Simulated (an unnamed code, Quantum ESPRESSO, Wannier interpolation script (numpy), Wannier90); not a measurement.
# Berry curvature and Hall response of FeNi, part 3 of 3

Wanted: a Wannier model of FeNi with spin–orbit coupling, checked against the run, and its Hall response.

Quantum ESPRESSO and Wannier90; PBE, plane waves, spinors with spin–orbit coupling; Wannier interpolation.

So far. Step 2 (The state with spin–orbit coupling): The run ends ferromagnetic, in the typed pattern.

**9. Berry-phase sums**

Level of this step: Wannier interpolation of PBE plane-wave DFT on spinors with spin-orbit coupling, PseudoDojo norm-conserving fully relativistic potentials; rigid bands, intrinsic parts; majority spin along the axis (Wannier interpolation script (numpy)).

The Berry curvature peaks sharply where spin–orbit coupling splits states near the Fermi energy, so the sum is repeated on finer meshes, and a temperature smooths the occupation step.

A script takes Wannier90's subspace and gauge as they are, with no iterations of its own, and reads the exact spin matrices. Pairs of states closer than 0.02 eV are damped in the spin and orbital sums (the key broadening serves the optics alone). Meshes are rounded to multiples of the Wannier mesh, and the results are averaged over the point group, which imposes its zeros and equalities. Vectors are given as (σ_yz, σ_zx, σ_xy). The axis is that of the majority spin, which the programs print as a positive magnetization (up less down electrons); the magnetic moment of electrons points against their spin, so papers that count along it give the other sign.

File berry.in:

```
seed = w
model = wannier90
reduce_mesh = true
fermi_energy = 18.07110
temperature = 200
threads = 2
electrons = 18
moments = 0.000 0.000 2.784  0.000 0.000 0.696
meshes = 20 20 16  45 45 36  70 70 56
outer_window = 9.06 70.14
frozen_window = 9.06 21.07
broadening = 0.1
plane = -0.0 -0.5 -0.5  0 1 0  0 0 1
plane_points = 61
node_window = 0.2
node_mesh = 14
```

Command:

```console
> python berry.py berry.in
```

What it wrote:

```text
Wannier interpolation of Berry-phase quantities

 bands 74, functions 36, k-points 100 (5 5 4), neighbours 6
 states in the outer window: 64 to 73; frozen: 20 to 24
 subspace: Omega_I = 18.6431 A^2 [...]; least singular value of the projections 2.65e-01; [...]; share on the trial orbitals 0.9797
 total spread 34.2898 A^2
   n      centre (A)                     spread (A^2)
   1    0.0000    0.0000    0.0000     1.6032
   2    0.0000    0.0000    0.0000     1.6218
   3    0.0000    0.0000    0.0000     1.5464
   4    0.0000    0.0000    0.0000     1.5758
   5    0.0000    0.0000    0.0000     1.5047
   6    0.0000    0.0000    0.0000     1.5453
[...]
sums are averaged over 16 operations of the point group (8 with time reversal)
 Fermi level of the model for 18 electrons at 200 K: 18.0684 eV (-3 meV from the typed one)
 model ready after 15 s

 anomalous Hall conductivity at the Fermi level (S/cm)
   mesh            T = 0: yz          zx          xy    |  T: yz          zx          xy       seconds   points summed
   20   20   16          0.0         0.0      -117.9  |         0.0         0.0      -124.5      16.3      6400
   45   45   36          0.0         0.0      -138.5  |         0.0         0.0      -140.8      19.3      7500
   70   70   56          0.0         0.0      -342.4  |         0.0         0.0      -160.4      72.5     28800
 mesh 20 20 16: spin Hall z:xy x:yz y:zx     107.5     221.0     234.1; orbital    1289.1    1755.9    1523.8; Nernst   0.000   0.000   0.140
 mesh 45 45 36: spin Hall z:xy x:yz y:zx     115.8     182.3     184.7; orbital    1260.6    1809.4    1519.3; Nernst   0.000   0.000  -0.497
 mesh 70 70 56: spin Hall z:xy x:yz y:zx     109.1     313.2     188.7; orbital    1288.7    1786.6    1526.8; Nernst   0.000   0.000  -0.044
 largest part removed by the averaging on the shifted mesh 20 20 16 (noise of model and mesh): ahc 28, shc 139, ohc 43

 at the Fermi level, T = 200 K: states below 18.000, density of states 1.324 /eV a cell
 anomalous Nernst conductivity yz zx xy (A/(m K)):     0.000     0.000    -0.044
 plasma energies xx yy zz (eV):    6.649    6.649    6.139
 spin moment of the model (muB):    0.000    0.000    3.358
 orbital moment about the atoms (muB):   0.0000   0.0000   0.1082
 spin Hall conductivity ((hbar/e) S/cm); rows current, columns field
   x         0.0        0.0        0.0
             0.0        0.0      313.2
             0.0     -188.7        0.0
   y         0.0        0.0     -313.2
             0.0        0.0        0.0
           188.7        0.0        0.0
   z         0.0      109.1        0.0
          -109.1        0.0        0.0
             0.0        0.0        0.0
 orbital (atom-centred) Hall conductivity ((hbar/e) S/cm); rows current, columns field
   x         0.0        0.0        0.0
             0.0        0.0     1786.6
             0.0    -1526.8        0.0
   y         0.0        0.0    -1786.6
             0.0        0.0        0.0
          1526.8        0.0        0.0
   z         0.0     1288.7        0.0
         -1288.7        0.0        0.0
             0.0        0.0        0.0
[...]
curvature map on 61 x 61 points: largest |Omega| x y z (A^2)        0.0        1.4      419.2

 touching points of neighbouring bands within 0.2 eV: 6 found (12 s; the search isn't exhaustive)
    k (fractional)              lower band  E-EF (eV)  Chern number
  -0.2597   0.2323   0.0000       18       0.173 line or unresolved
   0.2323  -0.2597   0.0000       18       0.173 line or unresolved
   0.2520   0.2365   0.0000       18       0.167 line or unresolved
   0.2431   0.2437   0.0000       18       0.165 line or unresolved
  -0.2452  -0.2418   0.0000       18       0.165 line or unresolved
  -0.2418  -0.2452   0.0000       18       0.165 line or unresolved

 done after 146 s
```

It took 2.4 min on 2 threads of Arm Neoverse N1, shared host; peak memory 0.45 GiB; 4.4 min of CPU time.

The model follows the run's bands within 1.5 eV of the Fermi energy to 23 meV r.m.s. and 252 meV at worst, inside the 50 and 400 meV that were set as limits.

On the meshes from coarse to fine the Hall conductivity along the spin axis at 200 K reads -124, -141 and -160 S/cm. The last step changes it by about 12 %, so the sum is not converged.

On the meshes from coarse to fine the spin Hall component z:xy at 200 K reads 108, 116 and 109 (hbar/e) S/cm. The last step changes it by about 6 %.

T = 200 K, mesh [70, 70, 56]. Anomalous Hall conductivity, xy against shift of the Fermi energy, zero at the neutral filling:

shift of the Fermi energy (eV), anomalous Hall conductivity, xy (S/cm) and a bar from the least value:
```
    -1.50       -131 ########################
    -1.40        529 ##############################
    -1.35        439 #############################
    -1.25       -126 ########################
    -1.20       -556 ####################
    -1.10      -2751 ##
    -1.00      -2986 
    -0.95      -2558 ####
    -0.85      -1989 ########
    -0.75       -546 #####################
    -0.70       -620 ####################
    -0.60       -840 ##################
    -0.55       -791 ###################
    -0.45       -833 ##################
    -0.35       -505 #####################
    -0.30       -394 ######################
    -0.20       -274 #######################
    -0.10       -210 #######################
    -0.05       -146 ########################
     0.00       -160 ########################
     0.05       -127 ########################
     0.10       -148 ########################
     0.20        -99 ########################
     0.30        -43 #########################
     0.35          0 #########################
     0.45        122 ##########################
     0.55        378 ############################
     0.60        312 ############################
     0.70        356 ############################
     0.75        570 ##############################
     0.85        224 ###########################
     0.95       -145 ########################
     1.00       -339 ######################
     1.10        381 ############################
     1.20        459 #############################
     1.25        379 ############################
     1.35       -189 ########################
     1.40       -191 ########################
     1.50        156 ###########################
```

T = 200 K, mesh [70, 70, 56]. The spin Hall conductivity, z:xy by shift of the Fermi energy, zero at the neutral filling:

```
shift of the Fermi energy (eV)  spin Hall conductivity, z:xy ((hbar/e) S/cm)
                         -1.50                                          -286
                         -1.35                                           376
                         -1.20                                           651
                         -1.05                                           914
                         -0.95                                           423
                         -0.80                                           658
                         -0.65                                           345
                         -0.50                                           181
                         -0.35                                           148
                         -0.20                                           130
                         -0.05                                           119
                          0.00                                           109
                          0.05                                           103
                          0.20                                          82.5
                          0.35                                          74.4
                          0.50                                           174
                          0.65                                           265
                          0.80                                           335
                          0.95                                           -25
                          1.05                                         -44.3
                          1.20                                           249
                          1.35                                         -55.7
                          1.50                                          73.6
```

The orbital current is built from atom-centred L of all projected shells; its size, and at times its sign, hang on that choice and on the model.

T = 200 K, mesh [70, 70, 56]. Orbital Hall conductivity, z:xy against shift of the Fermi energy, zero at the neutral filling:

```csv
shift of the Fermi energy (eV),"orbital Hall conductivity, z:xy ((hbar/e) S/cm)"
-1.50,3247
-1.40,3308
-1.30,3380
-1.20,3050
-1.10,2466
-1.00,1849
-0.90,1499
-0.80,887
-0.65,310
-0.55,308
-0.45,622
-0.35,935
-0.25,952
-0.15,1083
-0.05,1234
0.00,1289
0.05,1336
0.15,1420
0.25,1490
0.35,1546
0.45,1644
0.55,1952
0.65,2171
0.80,1786
0.90,1444
1.00,1563
1.10,1597
1.20,1175
1.30,1078
1.40,1039
1.50,616
```

Sign(Ω) log10(1 + |Ω|/Å²), Ω along z of the filled states over k along [0.0, 1.0, 0.0] and k along [0.0, 0.0, 1.0].

Ten even steps from '0' (-0.29) to '9' (0.49), each cell a mean:
```
554333333333333333333333333455
065444333333333333333333444560
865444444333333333333444444568
955444444433333333334444444559
854444444444333333444444444458
764443333334434434433333344467
654433333333320023333333334456
544333333333320023333333333445
553333333333321123333333333355
443333333233322223332333333344
443333332233322223332233333344
443333332233322223332233333344
443333333233322223332333333344
553333333333321123333333333355
544333333333320023333333333445
654433333333320023333333334456
764443333334434434433333344467
854444444444333333444444444458
955444444433333333334444444559
865444444333333333333444444568
065444333333333333333333444560
554333333333333333333333333455
```
Columns: k along [0.0, 1.0, 0.0] from -0.5 to 0.5; rows upwards: k along [0.0, 0.0, 1.0] from -0.5 to 0.5.

Touching points found near the Fermi energy:

```
     k1       k2  k3  lower band of the model  E - EF (eV)  Chern number (0: line or unresolved)
-0.2597   0.2323   0                       18        0.173                                     0
 0.2323  -0.2597   0                       18        0.173                                     0
  0.252   0.2365   0                       18        0.167                                     0
 0.2431   0.2437   0                       18        0.165                                     0
-0.2452  -0.2418   0                       18        0.165                                     0
-0.2418  -0.2452   0                       18        0.165                                     0
```

Lorentzian half width 0.1 eV; sound only where both levels lie in the frozen window. Interband conductivity against photon energy:

| photon energy (eV) | Re xx = Re yy (S/cm) | Re zz (S/cm) | Re xy (S/cm) | Im xy (S/cm) |
| --- | --- | --- | --- | --- |
| 0.000 | 1616 | 2918 | -138 | 0 |
| 0.500 | 1187 | 1008 | -130 | 0 |
| 1.000 | 4493 | 3528 | -182 | -2 |
| 1.500 | 7447 | 6151 | -148 | -234 |
| 2.000 | 6118 | 6341 | -25 | -138 |
| 2.500 | 5762 | 8110 | -27 | -161 |
| 3.000 | 5741 | 5569 | -37 | -108 |
| 3.500 | 5443 | 4372 | 15 | -126 |
| 4.000 | 4505 | 3783 | 64 | -114 |
| 4.500 | 3193 | 3553 | 65 | -68 |
| 5.000 | 3812 | 3979 | 68 | -68 |
| 5.500 | 3168 | 3373 | 82 | -42 |
| 6.000 | 3619 | 3384 | 94 | 5 |

**10. Spin Hall conductivity by postw90**

postw90 gives one component by its own formula, as a check of size and sign.

File w.win:

```
(the same file with)
berry = true
berry_task = shc
shc_method = qiao
berry_kmesh = 15 15 12
shc_alpha = 1
shc_beta = 2
shc_gamma = 3
kubo_adpt_smr = false
kubo_smr_fixed_en_width = 0.1
fermi_energy_min = 17.0711
fermi_energy_max = 19.0711
fermi_energy_step = 0.1
```

Command:

```console
> OMP_NUM_THREADS=1 mpirun -n 2 postw90.x w > shc.out
```

What it wrote:

```text
[excerpt: banners, tables of k-points and intermediate centres left out]
                                    SYSTEM
                                    ------
                              Lattice Vectors (Ang)
                    a_1     2.533000   0.000000   0.000000
                    a_2     0.000000   2.533000   0.000000
                    a_3     0.000000   0.000000   3.582000
                   Unit Cell Volume:      22.98243  (Ang^3)
                        Reciprocal-Space Vectors (Ang^-1)
                    b_1     2.480531   0.000000   0.000000
                    b_2     0.000000   2.480531   0.000000
                    b_3     0.000000   0.000000   1.754100
 *----------------------------------------------------------------------------*
 |   Site       Fractional Coordinate          Cartesian Coordinate (Ang)     |
 +----------------------------------------------------------------------------+
 | fe   1   0.00000   0.00000   0.00000   |    0.00000   0.00000   0.00000    |
 | ni   1   0.50000   0.50000   0.50000   |    1.26650   1.26650   1.79100    |
 *----------------------------------------------------------------------------*
 *-------------------------------- POSTW90 -----------------------------------*
 |  Number of Wannier Functions               :                36             |
 |  Number of electrons per state             :                 1             |
 |  Scissor shift applied to conduction bands :             0.000             |
 |  Number of valence bands                   :       not defined             |
 |  Fermi energy     :      21 steps from   17.071 to   19.071 eV             |
 |  Output verbosity (1=low, 5=high)          :                 1             |
 |  Timing Level (1=low, 5=high)              :                 1             |
[... cut ...]
 +----------------------------------------------------------------------------+
 | Completeness relation is fully satisfied [Eq. (B1), PRB 56, 12847 (1997)]  |
 +----------------------------------------------------------------------------+
 |                  b_k Vectors (Ang^-1) and Weights (Ang^2)                  |
 |                  ----------------------------------------                  |
 |            No.         b_k(x)      b_k(y)      b_k(z)        w_b           |
 |            ---        --------------------------------     --------        |
 +----------------------------------------------------------------------------+
 |                           b_k Directions (Ang^-1)                          |
 |                           -----------------------                          |
 |            No.           x           y           z                         |
 |            ---        --------------------------------                     |
 +----------------------------------------------------------------------------+
 Reading restart information from file w.chk :
 written on   at 20:01:33 ... done
 Reading overlaps from w.mmn in get_AA_R
 Reading spin matrices from w.spn in get_SS_R : Created
 Reading spin matrices from w.spn in get_SHC_R : Created
 Reading overlaps from w.mmn in get_SHC_R
 Properties calculated in module  b e r r y
   * Spin Hall Conductivity
     Qiao's SHC (Phys.Rev.B 98.214402)
     Fermi energy scan
 Calculation started
   k-points       wall      diff
 Interpolation grid: 15 15 12
 Using fixed smearing
       fixed smearing width    0.100 eV
 Output data files related to Spin Hall conductivity:
   * w-shc-fermiscan.dat
 All done: postw90 exiting
```

T = 0 K, mesh [15, 15, 12]. The spin Hall conductivity, z:xy by shift of the Fermi energy, zero at the Fermi energy typed for the model:

```csv
shift of the Fermi energy (eV),"spin Hall conductivity, z:xy ((hbar/e) S/cm)"
-1.000,218
-0.900,187
-0.800,306
-0.700,188
-0.600,128
-0.500,144
-0.400,97.7
-0.300,61.4
-0.200,93.8
-0.100,70.9
0.000,59.9
0.100,55.8
0.200,43.2
0.300,53.8
0.400,60.9
0.500,90.1
0.600,129
0.700,326
0.800,91.9
0.900,155
1.000,72.5
```

The scan is centred on the Fermi energy typed for the model. At zero temperature and on this coarse mesh it is a rough check: at zero shift it gives 59.9, and the dense sum at 200 K gave 109 for this component. The two also damp close pairs of states differently (0.1 and 0.02 eV), which matters where spin–orbit splittings are that small.

**11. Summary of results**

```
state                                                     : ferromagnetic
anomalous Hall conductivity at 200 K (yz, zx, xy)         : 0, 0, -160 S/cm
anomalous Nernst conductivity at 200 K                    : 0, 0, -0.04 A/(m K), in doubt
spin Hall conductivity z:xy (spin:current,field) at 200 K : 109 (hbar/e) S/cm
Wannier functions                                         : 36, miss along the path 23 meV r.m.s. near the Fermi energy
```

In words: At 200 K the intrinsic Hall conductivity along the spin axis is -160 S/cm (in doubt, see below). The spin Hall conductivity z:xy is 109 (hbar/e) S/cm (in doubt, see below). Within ±1.0 eV this spin Hall component is largest in size, about 658, with the Fermi energy shifted by -0.80 eV, and it changes sign in that range; away from zero shift the mesh wasn't checked. In doubt: the Hall value (not converged in the mesh), the Nernst value (not converged in the mesh) and the spin Hall value (on the coarsest mesh the averaging over the point group removed a part that isn't small against it). A shift of the Fermi energy by ±0.1 eV moves the largest component between -210 and -127 S/cm. The curvature is concentrated in small spots (up to 419 Å² on the map), which is why the sums need dense meshes. In the results only the spin Hall component with the spin along the moments is given; where spin–orbit splittings are small, it also hangs on the damping of close pairs (0.02 eV here). Only the intrinsic part is computed; wherever there are carriers, scattering adds side-jump and skew parts of either sign. The typed magnetic state was kept; it was not shown to be the lowest, and a real sample may order otherwise.

[Logs and program files are shortened in this print: banners, set-up blocks, solver, clock and traceback lines can be left out without a mark of their own.]

[Logs are printed without paths, hosts, clocks, repeated set-up lines and the standing remarks that a program may print on its own settings, such as how far it seeks lower states.]

[Hosts, paths, dates, database ids (printed as entryN), source tags and the programs' standing remarks are cut or masked in the printed files.]

[Where a cell is said to come from a database of computed structures, the database is the Materials Project.]

[Lattice constants of own cells that a recipe calls measured were typed without a cited source.]

[This study's Quantum ESPRESSO runs used version 7.5.]
